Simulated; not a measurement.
# hypothetical Gd2SbTe2: which magnetic order is lowest, part 2 of 2

Wanted: the moments of hypothetical Gd2SbTe2 and the energy of each order that was tried.

Plane-wave spin-polarised DFT; first run at PBE with U = 6 eV on Gd f; each input names its own settings.

So far: The starting structure; A first, coarse relaxation; Relaxation. The relaxed cell has a = 4.432, c = 15.682 Å (conventional setting).

In doubt: couplings from runs with rigid moments are approximate, which bears on exchange couplings and what follows from them.

### Step 4. Start 1: ferro ++

Level of this step: PBE with U = 6 eV on Gd f; plane-wave spin-polarised DFT, collinear, default PAW files, self-consistent single point.

A self-consistent run from these starting moments shows which magnetic state they lead to.

All moments start parallel, the simplest order.

Contents of input.yaml:

```yaml
crystal:
  lattice:
    - [-2.2160498, 2.2160498, 7.84113625]
    - [2.2160498, -2.2160498, 7.84113625]
    - [2.2160498, 2.2160498, -7.84113625]
  atoms:
    - { symbol: Gd, position: [0.60529522, 0.60529522, 0.0], spin: 7.0 }
    - { symbol: Gd, position: [0.39470478, 0.39470478, 0.0], spin: 7.0 }
    - { symbol: Sb, position: [0.0, 0.0, 0.0] }
    - { symbol: Te, position: [0.75, 0.25, 0.5] }
    - { symbol: Te, position: [0.25, 0.75, 0.5] }
magnetization:
  spin_polarized: true
kpoints:
  mp_grid: { grid: [10, 10, 10] }
hamiltonian:
  xc: pbe
  hubbard: { sites: [{ species: Gd, l: f, u_eff: 6.0 }] }
scf:
  occupations: { method: fermi_dirac, width: 0.1 }
  lower_state_search: "off"
checkpoint:
  write: ground.run
  compress: false
  write_wavefunctions: false
  write_every: 100000
output:
  write_density: true
  write_potential: true
  elf: true
  volumetric_format: npy
```

Started as:

```bash
dft run input.yaml --threads 2 --pin off --max-ram 5120MiB --backend cpu --events-out ev --progress --plain --runs-dir out
```

Numbers of over 12 decimals in the logs are rounded to 6 here.

What it wrote:

```text
[...]
Crystal: 5 atoms, lattice volume = 154.027 Å³
Basis set: ecut = 420 eV, 3011 PW (Γ), FFT grids on a1−a2, a2, a1+a3
Bands: 59, of which v1, the nominal top of the filled ones, is band 42 counted from 1 (41 counted from 0)
Symmetry: 16 space group operations
[...]
k-points: 102 of 1000
[...]
Starting moments: Σ|m| = 14 μB on 2 of 5 sites
[...]
SCF iter   1: F=—  HF=-39108.209516 eV  |F-HF|=—  |Δ(HF+E_count)|=         —  Δρ=1.94e-1 (↑1.60e-1 ↓1.94e-1)  dr2=9.71e0  dr2_m=4.39e1  M=15.395 μB ∫|m|=16.119 μB  β_m=1.00  ethr=3.10e-3  ⟨swp⟩=6.1  Hψ=44331  notcnv=0
[...]
SCF iter  16: F=-39112.501817 eV  HF=-39112.501817 eV  |F-HF|=2.60e-9  |Δ(HF+E_count)|=   5.33e-9  Δρ=9.60e-7 (↑8.98e-7 ↓9.60e-7)  dr2=4.43e-9  dr2_m=4.67e-10  M=14.681 μB ∫|m|=15.211 μB  ethr=5.33e-11  ⟨swp⟩=1.0  Hψ=33290  notcnv=0
SCF 1 converged in 16 iterations: F = -39112.501817 eV  dr2 = 4.43e-9
[...]
SCF converged after 16 iterations
an eigenvalue changed by more than its tolerance at an iteration that met the thresholds in force, so the SCF went on 1 time: the last check found none over its tolerance
Magnetization: 14.6811 μB (48.8405 up, 34.1595 down)
Absolute magnetization: 15.2132 μB (∫|ρ↑−ρ↓|, with the PAW one-centre terms)
[...]
Per-site moments (μB) at R_I (Å): [(7.250238, 1.308386), (7.250238, 1.308386), (-0.128110, 1.461231), (-0.049258, 1.292762), (-0.049258, 1.292762)]
Free energy (F): -39112.501817 eV
[...]
Internal energy: -39112.442932 eV  (E = F + TS)
E sigma→0 (E₀):  -39112.472374 eV
Entropy (-TS):   -0.058885 eV (-11.777 meV/atom)
Fermi energy:    11.730189 eV
[...]
--- Band table (eV; the first three rows and the last of 204) ---
  k-point 0 ↑: bands = [... 38 lower, 2.8524, 2.8536, 6.1349, 6.7121, 6.7121, 8.9268, 10.3406, 10.4012, ... 13 higher]
  k-point 1 ↑: bands = [... 38 lower, 2.8102, 2.9052, 6.2798, 6.5177, 7.3407, 8.8364, 10.0986, 10.1299, ... 13 higher]
  k-point 2 ↑: bands = [... 38 lower, 2.7723, 3.0678, 6.0493, 6.7194, 8.6296, 8.8515, 8.9962, 9.4681, ... 13 higher]
  k-point 101 ↓: bands = [... 38 lower, 13.9252, 13.9289, 13.9289, 13.9307, 13.9444, 13.9500, 13.9547, 13.9603, ... 13 higher]
Occupation matrices written to <dir>
```

It took 2.3 min on 2 threads of Arm Neoverse V1, shared host; peak memory 1.6 GiB.

Site moment by atom:

| atom | site moment (μB) |
| --- | --- |
| Gd1 | 7.25 |
| Gd2 | 7.25 |
| Sb3 | -0.13 |
| Te4 | -0.05 |
| Te5 | -0.05 |

The run ends ferromagnetic, with moments up to 7.25 μB.

Spin density in the ac plane of the conventional cell at fractional y = 0.000, with atoms of Gd and Sb and Te within 0.2 Å of it.

Values in e/Å³, 24 rows by 14 columns, each cell a mean:
```
 0  0  0  0  0  0  0  0  0  0  0  0  0  0
 0  0  0  0  0  0  0  0  0  0  0  0  0  0
 0  0  0  0  0  0  0  0  0  0  0  0  0  0
 0  0  0  0  0  0  0  0  0  0  0  0  0  0
 0  0  0  0  0  0  0  0  0  0  0  0  0  0
 0  0  0  0  0  0  0  0  0  0  0  0  0  0
 0  0  0  0  0  0  0  0  0  0  0  0  0  0
 0  0  0  0  0  0  0  0  0  0  0  0  0  0
 4  2  0  0  0  0  0  0  0  0  0  0  1  3
12  6  1  0  0  0  0  0  0  0  0  0  3  9
 1  1  0  0  0  0  0  0  0  0  0  0  0  1
 0  0  0  0  0  0  0  0  0  0  0  0  0  0
 0  0  0  0  0  0  0  0  0  0  0  0  0  0
 3  2  0  0  0  0  0  0  0  0  0  0  1  3
12  6  1  0  0  0  0  0  0  0  0  0  3 10
 2  1  0  0  0  0  0  0  0  0  0  0  0  1
 0  0  0  0  0  0  0  0  0  0  0  0  0  0
 0  0  0  0  0  0  0  0  0  0  0  0  0  0
 0  0  0  0  0  0  0  0  0  0  0  0  0  0
 0  0  0  0  0  0  0  0  0  0  0  0  0  0
 0  0  0  0  0  0  0  0  0  0  0  0  0  0
 0  0  0  0  0  0  0  0  0  0  0  0  0  0
 0  0  0  0  0  0  0  0  0  0  0  0  0  0
 0  0  0  0  0  0  0  0  0  0  0  0  0  0
```
Columns run along a (4.4 Å), rows up along c (15.7 Å), edges of the conventional cell, whose origin can differ from the input's. Atoms in or near the plane, at fractional coordinates: Gd at (0.00, 0.61), Gd at (0.00, 0.39), Sb at (0.00, 0.00), Te at (0.50, 0.75), Te at (0.50, 0.25).

Valence density in the ac plane of the conventional cell at fractional y = 0.000, with atoms of Gd and Sb and Te within 0.2 Å of it. It is the smooth field of the valence electrons, not physical close to the nuclei.

Ten steps, logarithmic in the rise over the least value, from '0' (0 e/Å³) to '9' (14 e/Å³), each cell a mean:
```
97421000012368
32210000001123
00000000000000
00000111110000
00012345421000
00123799853100
00123688743110
22112233322122
87521111111367
98631000002479
65310000001246
11100000000011
22100000000112
76420000001367
98631000002579
76421111111356
11112345432111
00124799853110
00123688742100
00011233321000
00000011100000
11000000000011
43211000001234
98521000012369
```
Columns run along a (4.4 Å), rows up along c (15.7 Å), edges of the conventional cell, whose origin can differ from the input's. Atoms in or near the plane, at fractional coordinates: Gd at (0.00, 0.61), Gd at (0.00, 0.39), Sb at (0.00, 0.00), Te at (0.50, 0.75), Te at (0.50, 0.25).

ELF in the ac plane of the conventional cell at fractional y = 0.000, with atoms of Gd and Sb and Te within 0.2 Å of it. It is the smooth field of the valence electrons, not physical close to the nuclei.

Values, 24 rows by 14 columns, each cell a mean:
```
0.08 0.15 0.32 0.46 0.57 0.42 0.21 0.16 0.30 0.53 0.54 0.39 0.23 0.10
0.44 0.48 0.56 0.60 0.51 0.31 0.16 0.13 0.22 0.42 0.58 0.59 0.52 0.45
0.46 0.44 0.39 0.30 0.22 0.19 0.19 0.18 0.18 0.20 0.26 0.35 0.42 0.45
0.07 0.08 0.09 0.18 0.33 0.49 0.58 0.60 0.54 0.42 0.25 0.12 0.08 0.08
0.03 0.06 0.18 0.42 0.57 0.57 0.52 0.51 0.55 0.58 0.51 0.30 0.10 0.04
0.07 0.13 0.33 0.51 0.48 0.29 0.09 0.07 0.17 0.41 0.51 0.45 0.21 0.09
0.11 0.17 0.37 0.57 0.54 0.36 0.18 0.15 0.25 0.47 0.57 0.50 0.25 0.12
0.31 0.26 0.23 0.36 0.57 0.64 0.62 0.61 0.63 0.63 0.47 0.27 0.23 0.29
0.73 0.75 0.59 0.28 0.17 0.32 0.47 0.49 0.41 0.23 0.18 0.44 0.70 0.75
0.47 0.77 0.78 0.44 0.10 0.07 0.12 0.14 0.10 0.06 0.23 0.65 0.82 0.63
0.71 0.65 0.45 0.19 0.07 0.09 0.13 0.14 0.11 0.08 0.10 0.32 0.57 0.69
0.35 0.30 0.22 0.18 0.17 0.17 0.16 0.16 0.16 0.17 0.17 0.20 0.26 0.33
0.40 0.33 0.21 0.15 0.14 0.15 0.15 0.16 0.15 0.15 0.14 0.17 0.27 0.38
0.74 0.74 0.58 0.26 0.07 0.08 0.12 0.13 0.10 0.06 0.13 0.43 0.69 0.75
0.46 0.77 0.78 0.44 0.10 0.09 0.16 0.18 0.13 0.07 0.23 0.65 0.82 0.62
0.72 0.66 0.46 0.23 0.25 0.45 0.58 0.60 0.53 0.35 0.20 0.33 0.58 0.70
0.20 0.18 0.24 0.45 0.62 0.60 0.53 0.51 0.56 0.62 0.55 0.34 0.20 0.19
0.10 0.17 0.39 0.56 0.50 0.29 0.09 0.07 0.17 0.42 0.55 0.51 0.26 0.12
0.06 0.11 0.30 0.50 0.50 0.35 0.18 0.15 0.25 0.45 0.52 0.42 0.18 0.07
0.03 0.05 0.14 0.36 0.55 0.61 0.61 0.61 0.62 0.60 0.47 0.24 0.08 0.03
0.14 0.13 0.12 0.15 0.25 0.38 0.47 0.49 0.44 0.32 0.20 0.13 0.12 0.14
0.53 0.52 0.49 0.41 0.29 0.19 0.15 0.14 0.17 0.23 0.35 0.46 0.51 0.53
0.34 0.40 0.50 0.59 0.56 0.36 0.18 0.14 0.25 0.47 0.60 0.55 0.45 0.37
0.03 0.09 0.28 0.43 0.56 0.43 0.21 0.16 0.31 0.53 0.51 0.36 0.18 0.05
```
Columns run along a (4.4 Å), rows up along c (15.7 Å), edges of the conventional cell, whose origin can differ from the input's. Atoms in or near the plane, at fractional coordinates: Gd at (0.00, 0.61), Gd at (0.00, 0.39), Sb at (0.00, 0.00), Te at (0.50, 0.75), Te at (0.50, 0.25).

### Step 5. Start 2: antiferro q=(0,0,1/2) +−−+

Wavevectors q are in fractions of the reciprocal vectors of the first cell as typed.

Opposed moments come next; the k mesh has the same density, so that energies compare.

The cell is doubled to 10 atoms to hold this order.

input.yaml, the sections that differ from step 4:

```yaml
crystal:
  lattice:
    - [-2.2160498, 2.2160498, 7.84113625]
    - [2.2160498, -2.2160498, 7.84113625]
    - [4.4320996, 4.4320996, -15.6822725]
  atoms:
    - { symbol: Gd, position: [0.60529522, 0.60529522, 0.0], spin: 7.0 }
    - { symbol: Gd, position: [0.60529522, 0.60529522, 0.5], spin: -7.0 }
    - { symbol: Gd, position: [0.39470478, 0.39470478, 0.0], spin: -7.0 }
    - { symbol: Gd, position: [0.39470478, 0.39470478, 0.5], spin: 7.0 }
    - { symbol: Sb, position: [0.0, 0.0, 0.0] }
    - { symbol: Sb, position: [0.0, 0.0, 0.5] }
    - { symbol: Te, position: [0.75, 0.25, 0.25] }
    - { symbol: Te, position: [0.75, 0.25, 0.75] }
    - { symbol: Te, position: [0.25, 0.75, 0.25] }
    - { symbol: Te, position: [0.25, 0.75, 0.75] }
kpoints:
  mp_grid: { grid: [10, 10, 5] }
# magnetization, hamiltonian, scf, checkpoint: as in step 4
# output: removed
```

What it wrote:

```text
[...]
Crystal: 10 atoms, lattice volume = 308.055 Å³
Basis set: ecut = 420 eV, 6025 PW (Γ)
Bands: 117, of which v1, the nominal top of the filled ones, is band 83 counted from 1 (82 counted from 0)
Symmetry: 8 space group operations
[...]
k-points: 93 of 500
[...]
Starting moments: Σ|m| = 28 μB on 4 of 10 sites
Starting magnetic order: antiferromagnet; a translation exchanges its spin sublattices: spin-degenerate at every k-point
[...]
SCF iter   1: F=—  HF=-78216.626930 eV  |F-HF|=—  |Δ(HF+E_count)|=         —  Δρ=1.78e-1 (↑1.78e-1 ↓1.78e-1)  dr2=2.29e1  dr2_m=8.74e1  M=0.000 μB ∫|m|=31.377 μB  β_m=1.00  ethr=3.10e-3  ⟨swp⟩=6.0  Hψ=40237  notcnv=0
[...]
SCF iter  16: F=-78224.782022 eV  HF=-78224.782022 eV  |F-HF|=0.00e0  |Δ(HF+E_count)|=   2.79e-9  Δρ=1.62e-7 (↑1.62e-7 ↓1.62e-7)  dr2=6.58e-10  dr2_m=1.60e-12  M=0.000 μB ∫|m|=29.396 μB  ethr=2.23e-12  ⟨swp⟩=1.0  Hψ=29782  notcnv=0
SCF 1 converged in 16 iterations: F = -78224.782022 eV  dr2 = 6.58e-10
[...]
SCF converged after 16 iterations
[...]
the last check of whether an eigenvalue changes by more than its tolerance under the output density was not made (no_room)
Magnetization: 0.0000 μB (83.0000 up, 83.0000 down)
Absolute magnetization: 29.4041 μB (∫|ρ↑−ρ↓|, with the PAW one-centre terms)
[...]
Per-site moments (μB) at R_I (Å): [(7.142325, 1.308386), (-7.142325, 1.308386), (-7.142325, 1.308386), (7.142325, 1.308386), (-4.551687895724404e-16, 1.461231), (4.403590875598972e-16, 1.461231), (5.516337392653927e-17, 1.292762), (-5.21553335837012e-17, 1.292762), (-1.759081304683916e-17, 1.292762), (-1.2790825547653742e-16, 1.292762)]
Free energy (F): -78224.782022 eV
[...]
Internal energy: -78224.604660 eV  (E = F + TS)
E sigma→0 (E₀):  -78224.693341 eV
Entropy (-TS):   -0.177363 eV (-17.736 meV/atom)
Fermi energy:    11.801273 eV
[...]
Occupation matrices written to <dir>
```

The job ended after 4 min (2 threads; peak memory 4.3 GiB).

Site moment by atom:

| atom | site moment (μB) |
| --- | --- |
| Gd1 | 7.14 |
| Gd2 | -7.14 |
| Gd3 | -7.14 |
| Gd4 | 7.14 |
| Sb5 | 0.00 |
| Sb6 | 0.00 |
| Te7 | 0.00 |
| Te8 | 0.00 |
| Te9 | 0.00 |
| Te10 | 0.00 |

The run ends antiferromagnetic, with moments up to 7.14 μB, 22.2 meV an atom above the first run in free energy.

### Step 6. Order 3, typed as antiferro q=(1/2,1/2,1/2) +−−+

A self-consistent run from these starting moments shows which magnetic state they lead to.

The cell is doubled to 10 atoms to hold this order.

This run holds the same structure in another cell (a 8.444 → 16.888 Å, b 8.444 → 15.682 Å, c 16.888 → 4.432 Å, α 149.6 → 90.0°, β 149.6 → 74.8°, γ 43.6 → 21.8°).

input.yaml, the sections that differ from step 5:

```yaml
crystal:
  lattice:
    - [-4.4320996, 4.4320996, 15.6822725]
    - [0.0, 0.0, 15.6822725]
    - [0.0, 4.4320996, 0.0]
  atoms:
    - { symbol: Gd, position: [0.0, 0.60529522, 0.0], spin: 7.0 }
    - { symbol: Gd, position: [0.5, 0.60529522, 0.0], spin: -7.0 }
    - { symbol: Gd, position: [0.0, 0.39470478, 0.0], spin: -7.0 }
    - { symbol: Gd, position: [0.5, 0.39470478, 0.0], spin: 7.0 }
    - { symbol: Sb, position: [0.0, 0.0, 0.0] }
    - { symbol: Sb, position: [0.5, 0.0, 0.0] }
    - { symbol: Te, position: [0.0, 0.25, 0.5] }
    - { symbol: Te, position: [0.5, 0.25, 0.5] }
    - { symbol: Te, position: [0.5, 0.75, 0.5] }
    - { symbol: Te, position: [0.0, 0.75, 0.5] }
kpoints:
  mp_grid: { grid: [5, 10, 10] }
# magnetization, hamiltonian, scf, checkpoint: as in step 5
```

What it wrote:

```text
[...]
Crystal: 10 atoms, lattice volume = 308.055 Å³
Basis set: ecut = 420 eV, 6037 PW (Γ), FFT grids on a1−a2−a3, a2, a3
Bands: 117, of which v1, the nominal top of the filled ones, is band 83 counted from 1 (82 counted from 0)
Symmetry: 16 space group operations
[...]
k-points: 63 of 500
[...]
Starting moments: Σ|m| = 28 μB on 4 of 10 sites
[...]
Free energy (F): -78224.780684 eV
[...]
Internal energy: -78224.602249 eV  (E = F + TS)
E sigma→0 (E₀):  -78224.691466 eV
Entropy (-TS):   -0.178436 eV (-17.844 meV/atom)
Fermi energy:    11.803526 eV
[...]
Occupation matrices written to <dir>
[key lines of the parts left out:]
SCF converged after 14 iterations
Magnetization: 0.0000 μB (83.0000 up, 83.0000 down)
```

Wall time 2.7 min (2 threads); peak memory 3.3 GiB.

Site moment by atom:

| atom | site moment (μB) |
| --- | --- |
| Gd1 | 7.14 |
| Gd2 | -7.14 |
| Gd3 | -7.14 |
| Gd4 | 7.14 |
| Sb5 | 0.00 |
| Sb6 | 0.00 |
| Te7 | 0.05 |
| Te8 | -0.05 |
| Te9 | 0.05 |
| Te10 | -0.05 |

The run ends antiferromagnetic, with moments up to 7.14 μB, 22.3 meV an atom above the first run in free energy.

### Step 7. Start 4: antiferro +−

input.yaml, the sections that differ from step 6:

```yaml
crystal:
  lattice:
    - [-2.2160498, 2.2160498, 7.84113625]
    - [2.2160498, -2.2160498, 7.84113625]
    - [2.2160498, 2.2160498, -7.84113625]
  atoms:
    - { symbol: Gd, position: [0.60529522, 0.60529522, 0.0], spin: 7.0 }
    - { symbol: Gd, position: [0.39470478, 0.39470478, 0.0], spin: -7.0 }
    - { symbol: Sb, position: [0.0, 0.0, 0.0] }
    - { symbol: Te, position: [0.75, 0.25, 0.5] }
    - { symbol: Te, position: [0.25, 0.75, 0.5] }
kpoints:
  mp_grid: { grid: [10, 10, 10] }
# magnetization, hamiltonian, scf, checkpoint: as in step 6
```

What it wrote:

```text
[...]
Crystal: 5 atoms, lattice volume = 154.027 Å³
Basis set: ecut = 420 eV, 3011 PW (Γ), FFT grids on a1+a3, a2+a3, a3
Bands: 59, of which v1, the nominal top of the filled ones, is band 42 counted from 1 (41 counted from 0)
Symmetry: 8 space group operations
[...]
k-points: 102 of 1000 (time reversal used)
[...]
Per-site moments (μB) at R_I (Å): [(7.139371, 1.308386), (-7.139372, 1.308386), (5.953973325748664e-8, 1.461231), (3.778705003833271e-8, 1.292762), (3.7787051015961673e-8, 1.292762)]
Free energy (F): -39112.385810 eV
[...]
Internal energy: -39112.297972 eV  (E = F + TS)
E sigma→0 (E₀):  -39112.341891 eV
Entropy (-TS):   -0.087838 eV (-17.568 meV/atom)
Fermi energy:    11.809492 eV
[...]
Occupation matrices written to <dir>
[key lines of the parts left out:]
SCF converged after 14 iterations
Magnetization: -0.0000 μB (41.5000 up, 41.5000 down)
```

Run time: 2.6 min. Hardware: 2 threads; peak memory 1.7 GiB.

The run ends antiferromagnetic, with moments up to 7.14 μB, 23.2 meV an atom above the first run in free energy.

### Step 8. The states side by side

Lowest of the starts tried; no proof of the ground state. Ranking, by row:

| typed order | final state | order kept | energy over the lowest (meV an atom) | energy (meV a magnetic atom) | largest moment (μB) | net moment (μB a cell) | atoms |
| --- | --- | --- | --- | --- | --- | --- | --- |
| ferro ++ | ferromagnetic | yes | 0 | 0 | 7.25 | 14.68 | 5 |
| antiferro q=(0,0,1/2) +--+ | antiferromagnetic | yes | 22.16 | 55.4 | 7.142 | 0 | 10 |
| antiferro q=(1/2,1/2,1/2) +--+ | antiferromagnetic | yes | 22.3 | 55.74 | 7.145 | 0 | 10 |
| antiferro +- | antiferromagnetic | yes | 23.2 | 58 | 7.139 | 0 | 5 |

### Step 9. Check by the couplings

Couplings from a run on the lowest state (rigid moments), for some of the shells:

| pair | distance (Å) | mean J (meV) | range within the shell (meV) |
| --- | --- | --- | --- |
| Gd–Gd | 3.30 | 45.3 | 0 |
| Gd–Gd | 4.43 | 0.413 | 0 |
| Gd–Gd | 5.52 | 0.175 | 0 |
| Gd–Gd | 5.53 | 0.475 | 0 |
| Gd–Gd | 6.27 | -0.209 | 0 |
| Gd–Gd | 7.08 | -0.762 | 0 |
| Gd–Gd | 8.35 | -0.0579 | 0 |
| Gd–Gd | 8.44 | 0.0166 | 0 |

With E = −Σ J e·e over ordered pairs, summed pair by pair out to 10.52 Å, the orders cost (meV a magnetic atom):

| typed order | self-consistent | from the couplings |
| --- | --- | --- |
| ferro ++ | 0.0 | 0.0 |
| antiferro q=(0,0,1/2) +--+ | 55.4 | 87.3 |
| antiferro q=(1/2,1/2,1/2) +--+ | 55.7 | 87.2 |
| antiferro +- | 58.0 | 87.8 |

### Step 10. Results

* lowest state found: ferromagnetic (typed ferro ++)
* largest site moment in that state: 7.25 μB
* net moment a cell in that state: 14.7 μB
* next state: antiferromagnetic, 55.4 meV a magnetic atom higher

What this shows: Of the runs that finished, the ferromagnetic state from the start «ferro ++» lies lowest, with moments up to 7.25 μB, 55 meV a magnetic atom below the next, an antiferromagnetic state. The moments on Gd change by no more than 2 % between the orders, so they keep their size. A coupling run on the lowest state with moments reads a negative rotation (-10 meV a cell at q = (0.20, -0.20, 0.20) of its cell, a point of a coarse mesh), so another order, collinear or not, may lie lower; for orders in the ranking the self-consistent energies outweigh this reading. The couplings rank the orders otherwise than the self-consistent runs; why was not tested. Over both relaxations the volume changed by +28.6 %. The shortest Gd–Gd distance went from 3.75 to 3.30 Å.

To bear in mind: Only free energies at a smearing of 0.1 eV are compared; with states at the Fermi level the differences shift at zero width. Only the starts of this study were tried; further patterns, canted and longer-period orders are not in the ranking. The program's own search for lower states was off in the run that this rests on. The 4f shell is half filled, so it carries no orbital moment to first order.

[Logs and program files are shortened in this print: banners, set-up blocks, solver, clock and traceback lines can be left out without a mark of their own.]

[Logs are printed without paths, hosts, clocks, repeated set-up lines and the standing remarks that a program may print on its own settings, such as how far it seeks lower states.]

[Hosts, paths, dates, database ids (printed as entryN), source tags and the programs' standing remarks are cut or masked in the printed files.]

[Where a cell is said to come from a database of computed structures, the database is the Materials Project.]
